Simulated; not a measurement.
# HfNCl (layers cut from the bulk crystal): G0W0 under other settings

A base run on HfNCl (layers cut from the bulk crystal), then changed inputs.

Calculated with an electronic-structure code; G0W0 on PBE, plane waves, PAW; PAW set soft_1.

In doubt: GW ran without a cut-off Coulomb interaction for the vacuum (step 4), so the values of those runs are not to be relied on.

## (1) The structure

The cell holds 6 atoms: 2 Cl, 2 Hf and 2 N. Its edges and angles: a = 3.575 Å, b = 3.575 Å, c = 35.700 Å, α = 90.0°, β = 90.0°, γ = 120.0°. It derives from HfNCl. Vacuum lies along c.

The structure was relaxed with PBE-D3(BJ). The runs that relaxed it are not among those shown. Spin-orbit coupling is left out unless a step names it. The Coulomb interaction is cut off across the vacuum.

## (2) The base run: 3×3×1 mesh, 218 empty bands, screening to 39 eV, PAW set soft_1 files

Now the one-shot GW correction: screening in the RPA, then the self-energy of the levels asked for. This step takes PAW set soft_1 files.

Input file input.yaml:

```yaml
crystal:
  lattice:
    - [3.5745666342, 0.0, 0.0]
    - [-1.7872833171, 3.0956655128, 0.0]
    - [0.0, 0.0, 35.7]
  atoms:
    - { symbol: Cl, position: [0.6085988833, 0.3914011167, 0.4126051116] }
    - { symbol: Hf, position: [0.9419322167, 0.0580677833, 0.4633982481] }
    - { symbol: "N", position: [0.27526555, 0.72473445, 0.4759285467] }
    - { symbol: "N", position: [0.9419322167, 0.0580677833, 0.5240714533] }
    - { symbol: Hf, position: [0.27526555, 0.72473445, 0.5366017519] }
    - { symbol: Cl, position: [0.6085988833, 0.3914011167, 0.5873948884] }
  periodic: [true, true, false]
kpoints:
  mp_grid: { grid: [3, 3, 1] }
hamiltonian:
  xc: pbe
  pseudopotentials: { kind: paw, paw: { folder: soft_1 } }
scf:
  occupations: { method: fixed }
gw:
  n_empty_bands: 218
  ecut_chi: 39.0
  qp_bands: [v2, c2]
  qp_kpoints: band_edges
  screening: { model: contour_deformation }
```

Started as:

```bash
$ dft run input.yaml --threads 4 --pin off --max-ram 17510MiB --backend cpu --events-out ev --progress --plain --runs-dir out
```

Numbers of over 12 decimals in the logs are rounded to 6 here.

The program printed:

```text
Engine: dft, aarch64-unknown-linux-gnu
Pseudopotentials: kind: paw
Pseudopotential: Cl, paw, valence charge 7, recommended cutoff 420 eV (normal), soft_1/Cl.paw
Pseudopotential: Hf, paw, valence charge 26, recommended cutoff 420 eV (normal), soft_1/Hf.paw
Pseudopotential: N, paw, valence charge 5, recommended cutoff 420 eV (normal), soft_1/N.paw
Functional definition: PBE
  parameter kappa = 0.804
  parameter beta = 0.066725
  exchange = pbe_x(kappa = kappa, mu = beta*pi^2/3)
  correlation = pbe_c(beta = beta)
Crystal: 6 atoms, lattice volume = 395.044 Å³
Basis set: ecut = 420 eV, 7613 PW (Γ)
Bands: 46, of which v1, the nominal top of the filled ones, is band 38 counted from 1 (37 counted from 0)
Symmetry: 12 space group operations
Space group: P-3m1 (ITA 164), of the structure as read, at distance tolerance 7.3e-5 Å
k-points: 3 of 9
Non-local potential: Cl, projectors of the file, l = 0: 2, l = 1: 2, l = 2: 1
Non-local potential: Hf, projectors of the file, l = 0: 3, l = 1: 2, l = 2: 2, l = 3: 3
Non-local potential: N, projectors of the file, l = 0: 2, l = 1: 2, l = 2: 1
PAW form: soft (Blöchl's): semilocal exchange-correlation on the pseudo side does not see the compensation charge
PAW one-centre angular grid: Cl, 110 points (default); XC on 64 Gauss nodes
PAW one-centre angular grid: Hf, 590 points (default); XC on 64 Gauss nodes
PAW one-centre angular grid: N, 110 points (default); XC on 64 Gauss nodes
Initial density: superposition of atomic densities (neutral atoms: chi_scale 0, normalization atom)
Initial wavefunctions: pseudopotential atomic-orbital guess
Functional: x = pbe(κ = 0.804, μ = 0.219515), c = pbe(β = 0.066725)
SCF iter   1: F=—  HF=-34389.646875 eV  |F-HF|=—  |Δ(HF+E_count)|=         —  Δρ=7.14e-2  dr2=2.79e1  ethr=3.10e-3  ⟨swp⟩=6.7  Hψ=643  notcnv=0  defer=17
preconditioner: auto → Resta (q_TF=auto, 2.073 Å⁻¹)  ε∞=1.9  [insulator: Δε(μ)=2.886 eV  Ē_g=16.733 eV  n_scr=52 (ndim 8)  ℏωp=15.9 eV  f_vac=0.739  ε∞_Penn≈1.9  vacuum switching on, ρ_ref=2.0e-2 e/Å³]
SCF iter   2: F=—  HF=-34383.675021 eV  |F-HF|=—  |Δ(HF+E_count)|=    5.97e0  Δρ=4.19e-2  dr2=6.22e0  ethr=3.10e-3  ⟨swp⟩=4.7  Hψ=407  notcnv=0  defer=17
SCF iter   3: F=—  HF=-34382.381866 eV  |F-HF|=—  |Δ(HF+E_count)|=    1.29e0  Δρ=1.14e-2  dr2=3.91e-1  ethr=3.10e-3  ⟨swp⟩=4.0  Hψ=334  notcnv=0  defer=18
SCF iter   4: F=—  HF=-34382.358778 eV  |F-HF|=—  |Δ(HF+E_count)|=   2.31e-2  Δρ=3.54e-3  dr2=1.01e-1  ethr=5.14e-4  ⟨swp⟩=4.0  Hψ=305  notcnv=0  defer=18
SCF iter   5: F=—  HF=-34382.349361 eV  |F-HF|=—  |Δ(HF+E_count)|=   9.42e-3  Δρ=1.36e-3  dr2=9.10e-3  ethr=1.33e-4  ⟨swp⟩=4.0  Hψ=233  notcnv=0  defer=18
[...]
SCF iter  12: F=-34382.346174 eV  HF=-34382.346174 eV  |F-HF|=1.40e-9  |Δ(HF+E_count)|=   1.49e-7  Δρ=7.46e-7  dr2=1.68e-9  ethr=1.32e-10  ⟨swp⟩=21.7  Hψ=839  notcnv=0
SCF 1 converged in 12 iterations: F = -34382.346174 eV  dr2 = 1.68e-9
[...]
NSCF: frozen V_eff on 3 k-points
G₀W₀ screening: q 1/3
[... further progress lines ...]
NSCF: frozen V_eff on 1 k-points
SCF converged after 12 iterations
Free energy (F): -34382.346174 eV
Harris-Foulkes:  -34382.346174 eV  (|F-HF|=1.40e-9)
Internal energy: -34382.346174 eV  (E = F + TS)
E sigma→0 (E₀):  -34382.346174 eV
Fermi energy:    -6.705424 eV
--- Per-component energies (eV) ---
  E_band       = -1585.487443
  E_kinetic    = 1377.324169
  E_local      = -338379.771833  (includes V_loc(G=0)·N_el)
  E_nonlocal   = 255.980548
  E_hartree    = 168111.726700
  E_xc         = -867.746852
  E_vxc        = -894.507666  (∫ρ·V_xc dr)
  E_paw        = -16971.175091  (= ΣΔE_a)
  E_vpaw       = -167.977193  (= ΣTr[D̂ρ^β])
  E_aug_tail   = 0.002031  (compensation charges beyond the density's cutoff)
  E_ewald      = 152091.314154
  E_smearing   = -0.000000  (= −TS)
  E_closure    = -0.000000  (closes the sum)
  Σ components = -34382.346174   (vs F -34382.346174, Δ=0.00e0)
--- Band table (eV) ---
  k-point 0: bands = [... 34 lower, -7.9823, -7.9354, -7.9354, -6.7054, -3.1865, -3.1865, -2.7062, -2.0732, ... 4 higher]
  k-point 1: bands = [... 34 lower, -8.6275, -8.1757, -7.8170, -7.2104, -2.6737, -2.6437, -2.0791, -1.4879, ... 4 higher]
  k-point 2: bands = [... 34 lower, -8.8893, -7.9893, -7.9893, -6.8738, -4.3246, -3.1308, -1.3689, -1.3689, ... 4 higher]
  ° read free of the cell's end (the report's vacuum.weakly_bound_levels)
--- G₀W₀: contour deformation, 6 samples at zero and on the imaginary axis and 1 off it, 9 q-points, 218 empty bands' worth ---
  eigenvalues of the whole cell's RPA ε∞ on this k-mesh (on a slab, of 1 + 4πα/V) = 1.1928, 2.1790, 2.1790; static W/v taken at q = 0 is 0.574009
  gw.qp_kpoints: band_edges: 3 of 3 stored k-points solved, in 1 pass; an edge of the gap read off the rows below is read off those points alone
    ik  band        ε_KS         Σx   Σc(E_QP)       V_xc       Z   E_QP_lin       E_QP  E_QP is
     0    37     -7.9354   -21.8291     3.3110   -17.7776  0.7783    -8.6849    -8.6759  root
     0    38     -6.7054   -20.9111     2.9509   -17.9019  0.7820    -6.7638    -6.7638  root
     0    39     -3.1865   -10.9511    -4.3383   -16.6011  0.8008    -1.8479    -1.8748  root
     0    40     -3.1865   -10.9511    -4.3383   -16.6011  0.8008    -1.8479    -1.8748  root
     1    37     -7.8170   -21.9282     3.3514   -18.3492  0.7738    -8.0454    -8.0446  root
     1    38     -7.2104   -21.3712     3.1577   -18.0502  0.7777    -7.3740    -7.3736  root
     1    39     -2.6737   -11.2011    -3.8974   -16.4144  0.7984    -1.3314    -1.3578  root
     1    40     -2.6437   -11.8473    -4.2566   -17.4549  0.7953    -1.2613    -1.2928  root
     2    37     -7.9893   -21.5832     3.4222   -17.9083  0.7697    -8.2429    -8.2419  root
     2    38     -6.8738   -22.3594     3.3794   -18.9526  0.7787    -6.9013    -6.9013  root
     2    39     -4.3246   -11.6509    -3.4247   -16.2623  0.8062    -3.1203    -3.1379  root
     2    40     -3.1308   -11.0351    -4.1265   -16.4005  0.8005    -1.8667    -1.8920  root
```

Wall time 13 s (4 threads of Arm Neoverse V2, shared host); peak memory 1.2 GiB.

Numbers from this step:

* bands summed: 256
* plane waves in the screening matrix: 211
* q-points in the mesh: 9
* G0W0 gap on the mesh: 3.626 eV
* k of the valence top: 0, 0, 0
* k of the conduction bottom: 0.3333, 0.3333, 0
* starting gap on the mesh: 2.381 eV
* Z at the valence top: 0.7820
* Z at the conduction bottom: 0.8062
* least direct G0W0 gap on the computed points: 3.763 eV

The gap on the mesh goes from 2.38 eV to 3.63 eV, a correction of +1.25 eV. Between the two edge states, bare exchange in place of the xc potential would open the gap by 7.62 eV, and correlation takes back 6.38 eV.

## (3) Variant: taller cell

The cell differs from the one that the last finished run ended in (c 35.700 → 47.700 Å).

Input file input.yaml:

```yaml
crystal:
  lattice:
    - [3.5745666342, 0.0, 0.0]
    - [-1.7872833171, 3.0956655128, 0.0]
    - [0.0, 0.0, 47.7]
  atoms:
    - { symbol: Cl, position: [0.6085988833, 0.3914011167, 0.4345912471] }
    - { symbol: Hf, position: [0.9419322167, 0.0580677833, 0.472606236] }
    - { symbol: "N", position: [0.27526555, 0.72473445, 0.4819842582] }
    - { symbol: "N", position: [0.9419322167, 0.0580677833, 0.5180157418] }
    - { symbol: Hf, position: [0.27526555, 0.72473445, 0.527393764] }
    - { symbol: Cl, position: [0.6085988833, 0.3914011167, 0.5654087529] }
  periodic: [true, true, false]
kpoints:
  mp_grid: { grid: [3, 3, 1] }
hamiltonian:
  xc: pbe
  pseudopotentials: { kind: paw, paw: { folder: soft_1 } }
scf:
  occupations: { method: fixed }
gw:
  n_empty_bands: 291
  ecut_chi: 39.0
  qp_bands: [v2, c2]
  qp_kpoints: band_edges
  screening: { model: contour_deformation }
```

The program printed:

```text
[...]
Crystal: 6 atoms, lattice volume = 527.832 Å³
Basis set: ecut = 420 eV, 10149 PW (Γ)
Bands: 46, of which v1, the nominal top of the filled ones, is band 38 counted from 1 (37 counted from 0)
[... 1 set-up line as in the run before ...]
[...]
k-points: 3 of 9
[...]
SCF iter   1: F=—  HF=-34389.653110 eV  |F-HF|=—  |Δ(HF+E_count)|=         —  Δρ=6.17e-2  dr2=2.79e1  ethr=3.10e-3  ⟨swp⟩=7.3  Hψ=682  notcnv=0  defer=15
[...]
SCF iter  11: F=-34382.346207 eV  HF=-34382.346207 eV  |F-HF|=4.51e-10  |Δ(HF+E_count)|=   8.60e-8  Δρ=1.85e-6  dr2=1.09e-8  ethr=1.32e-10  ⟨swp⟩=23.0  Hψ=857  notcnv=0
SCF 1 converged in 11 iterations: F = -34382.346207 eV  dr2 = 1.09e-8
[...]
NSCF: frozen V_eff on 3 k-points
G₀W₀ screening: q 1/3
[... further progress lines ...]
[...]
SCF converged after 11 iterations
Free energy (F): -34382.346207 eV
[...]
Internal energy: -34382.346207 eV  (E = F + TS)
E sigma→0 (E₀):  -34382.346207 eV
Fermi energy:    -6.705394 eV
[...]
--- Band table (eV) ---
  k-point 0: bands = [... 34 lower, -7.9823, -7.9354, -7.9354, -6.7054, -3.1865, -3.1865, -2.7062, -2.0732, ... 4 higher]
  k-point 1: bands = [... 34 lower, -8.6275, -8.1758, -7.8170, -7.2104, -2.6738, -2.6437, -2.0791, -1.4880, ... 4 higher]
  k-point 2: bands = [... 34 lower, -8.8893, -7.9893, -7.9893, -6.8739, -4.3246, -3.1308, -1.3689, -1.3689, ... 4 higher]
  ° read free of the cell's end (the report's vacuum.weakly_bound_levels)
[...]
bands read: the sum over 329 bands ends inside a degenerate multiplet in 1 slot, whose members it reads at an even weight; the widest, k=2: bands 329 to 330 (counted from 1) at 1/2 each
[...]
0    37     -7.9354   -21.8291     3.3108   -17.7776  0.7784    -8.6850    -8.6760  root
     0    38     -6.7054   -20.9110     2.9470   -17.9017  0.7822    -6.7677    -6.7676  root
     0    39     -3.1865   -10.9512    -4.3418   -16.6012  0.8009    -1.8516    -1.8783  root
     0    40     -3.1865   -10.9512    -4.3418   -16.6012  0.8009    -1.8516    -1.8783  root
     1    37     -7.8170   -21.9282     3.3496   -18.3492  0.7739    -8.0472    -8.0465  root
     1    38     -7.2104   -21.3712     3.1544   -18.0502  0.7779    -7.3773    -7.3770  root
     1    39     -2.6738   -11.2011    -3.9013   -16.4144  0.7985    -1.3354    -1.3617  root
     1    40     -2.6437   -11.8473    -4.2601   -17.4549  0.7953    -1.2650    -1.2963  root
     2    37     -7.9893   -21.5832     3.4192   -17.9084  0.7698    -8.2459    -8.2449  root
     2    38     -6.8739   -22.3594     3.3775   -18.9526  0.7788    -6.9032    -6.9032  root
     2    39     -4.3246   -11.6509    -3.4304   -16.2623  0.8062    -3.1263    -3.1436  root
     2    40     -3.1308   -11.0352    -4.1319   -16.4005  0.8005    -1.8722    -1.8974  root
```

Wall time 29 s (4 threads); peak memory 1.8 GiB.

The G0W0 gap on the mesh is 3.624 eV.

Against the base:

```tsv
setting	base	variant
empty bands	218	291
cell height (Å)	35.7	47.7
```

```tsv
quantity	variant	base
starting gap on the mesh	2.381	2.381
G0W0 gap on the mesh	3.624	3.626
least direct G0W0 gap on the computed points	3.760	3.763
Z at the valence top	0.782	0.782
Z at the conduction bottom	0.806	0.806
```

## (4) Variant: repeated sheets, Coulomb interaction not cut

The cell differs from the one that the last finished run ended in (c 47.700 → 30.200 Å).

Input file input.yaml:

```yaml
crystal:
  lattice:
    - [3.5745666342, 0.0, 0.0]
    - [-1.7872833171, 3.0956655128, 0.0]
    - [0.0, 0.0, 30.2]
  atoms:
    - { symbol: Cl, position: [0.6085988833, 0.3914011167, 0.396688824] }
    - { symbol: Hf, position: [0.9419322167, 0.0580677833, 0.4567323661] }
    - { symbol: "N", position: [0.27526555, 0.72473445, 0.4715446728] }
    - { symbol: "N", position: [0.9419322167, 0.0580677833, 0.5284553272] }
    - { symbol: Hf, position: [0.27526555, 0.72473445, 0.5432676339] }
    - { symbol: Cl, position: [0.6085988833, 0.3914011167, 0.603311176] }
  periodic: [true, true, true]
kpoints:
  mp_grid: { grid: [3, 3, 1] }
hamiltonian:
  xc: pbe
  pseudopotentials: { kind: paw, paw: { folder: soft_1 } }
scf:
  occupations: { method: fixed }
gw:
  n_empty_bands: 184
  ecut_chi: 39.0
  qp_bands: [v2, c2]
  qp_kpoints: band_edges
  screening: { model: contour_deformation }
```

The program printed:

```text
[...]
Crystal: 6 atoms, lattice volume = 334.183 Å³
Basis set: ecut = 420 eV, 6443 PW (Γ)
Bands: 46, of which v1, the nominal top of the filled ones, is band 38 counted from 1 (37 counted from 0)
[... 1 set-up line as in the run before ...]
[...]
k-points: 3 of 9
[...]
SCF iter   1: F=—  HF=-34389.641267 eV  |F-HF|=—  |Δ(HF+E_count)|=         —  Δρ=7.77e-2  dr2=2.79e1  ethr=3.10e-3  ⟨swp⟩=6.0  Hψ=548  notcnv=0  defer=15
[...]
SCF iter  10: F=-34382.346205 eV  HF=-34382.346205 eV  |F-HF|=8.83e-9  |Δ(HF+E_count)|=   4.74e-7  Δρ=4.33e-6  dr2=6.26e-8  ethr=1.32e-10  ⟨swp⟩=15.3  Hψ=792  notcnv=0
SCF 1 converged in 10 iterations: F = -34382.346205 eV  dr2 = 6.26e-8
[...]
G₀W₀ screening: q 1/3
[... further progress lines ...]
[...]
SCF converged after 10 iterations
Free energy (F): -34382.346205 eV
[...]
Internal energy: -34382.346205 eV  (E = F + TS)
E sigma→0 (E₀):  -34382.346205 eV
Fermi energy:    -1.646432 eV
[...]
--- Band table (eV) ---
  k-point 0: bands = [... 34 lower, -2.9234, -2.8765, -2.8765, -1.6464, 1.8723, 1.8723, 2.3527, 2.9857, ... 4 higher]
  k-point 1: bands = [... 34 lower, -3.5686, -3.1168, -2.7581, -2.1515, 2.3852, 2.4151, 2.9798, 3.5709, ... 4 higher]
  k-point 2: bands = [... 34 lower, -3.8303, -2.9304, -2.9304, -1.8149, 0.7343, 1.9281, 3.6900, 3.6900, ... 4 higher]
[...]
0    37     -2.8765   -21.8597     3.3796   -17.7776  0.7769    -3.5870    -3.5790  root
     0    38     -1.6464   -20.9901     3.0476   -17.9017  0.7809    -1.6873    -1.6873  root
     0    39      1.8723   -10.9316    -4.3353   -16.6012  0.7995     3.2347     3.2066  root
     0    40      1.8723   -10.9316    -4.3353   -16.6012  0.7995     3.2347     3.2066  root
     1    37     -2.7581   -21.9640     3.4366   -18.3492  0.7726    -2.9368    -2.9363  root
     1    38     -2.1515   -21.4377     3.2507   -18.0502  0.7766    -2.2884    -2.2881  root
     1    39      2.3852   -11.1740    -3.9002   -16.4144  0.7972     3.7531     3.7254  root
     1    40      2.4151   -11.8161    -4.2573   -17.4549  0.7940     3.8299     3.7967  root
     2    37     -2.9304   -21.6346     3.5105   -17.9085  0.7685    -3.1468    -3.1460  root
     2    38     -1.8149   -22.3877     3.4676   -18.9526  0.7777    -1.7824    -1.7824  root
     2    39      0.7343   -11.6312    -3.4256   -16.2624  0.8049     1.9581     1.9399  root
     2    40      1.9281   -11.0184    -4.1238   -16.4005  0.7992     3.2121     3.1864  root
```

Wall time 11 s (4 threads); peak memory 1 GiB.

Against the base:

```tsv
setting	base	variant
empty bands	218	184
cell height (Å)	35.7	30.2
Coulomb cut-off	across the vacuum	none
```

```tsv
quantity	variant	base
starting gap on the mesh	2.381	2.381
G0W0 gap on the mesh	3.627	3.626
least direct G0W0 gap on the computed points	3.722	3.763
Z at the valence top	0.781	0.782
Z at the conduction bottom	0.805	0.806
```

## (5) What came out

```json
{"base": "3.63 eV, 13 s", "taller cell": "3.62 eV, 29 s", "repeated sheets, Coulomb interaction not cut": "3.63 eV, 11 s"}
```

In words: Taller cell: the gap moves by −0.002 eV and the time by a factor of 2.2. The variant differs from the base in empty bands and cell height together, so the change can't be laid to one of them. Repeated sheets, Coulomb interaction not cut: the gap moves by +0.001 eV; such settings are too crude to quote. The variant differs from the base in empty bands, cell height and Coulomb cut-off together, so the change can't be laid to one of them. All runs here use a coarse mesh and modest cutoffs; they test settings and are not final values. Mesh or cutoff lie under what a gap needs, so these runs test behaviour and cost; their gaps are not to be quoted. The mesh in the plane is coarse for a sheet; gap and any exciton binding can still move on denser ones. The many-body steps are scalar-relativistic: spin-orbit coupling is not in them.

[Paths, hosts, dates, memory and timing lines, banners, echoed tables and standing remarks are left out of the program output.]

[Logs are printed without paths, hosts, clocks, repeated set-up lines and the standing remarks that a program may print on its own settings, such as how far it seeks lower states.]

[Runs of the session that timed out or met a known fault of the program may be left out.]

[Cells called generated may have been cut or substituted from an entry of the Crystallography Open Database or the Materials Project.]

[Hosts, paths, dates, database ids (printed as entryN), source tags and the programs' standing remarks are cut or masked in the printed files.]
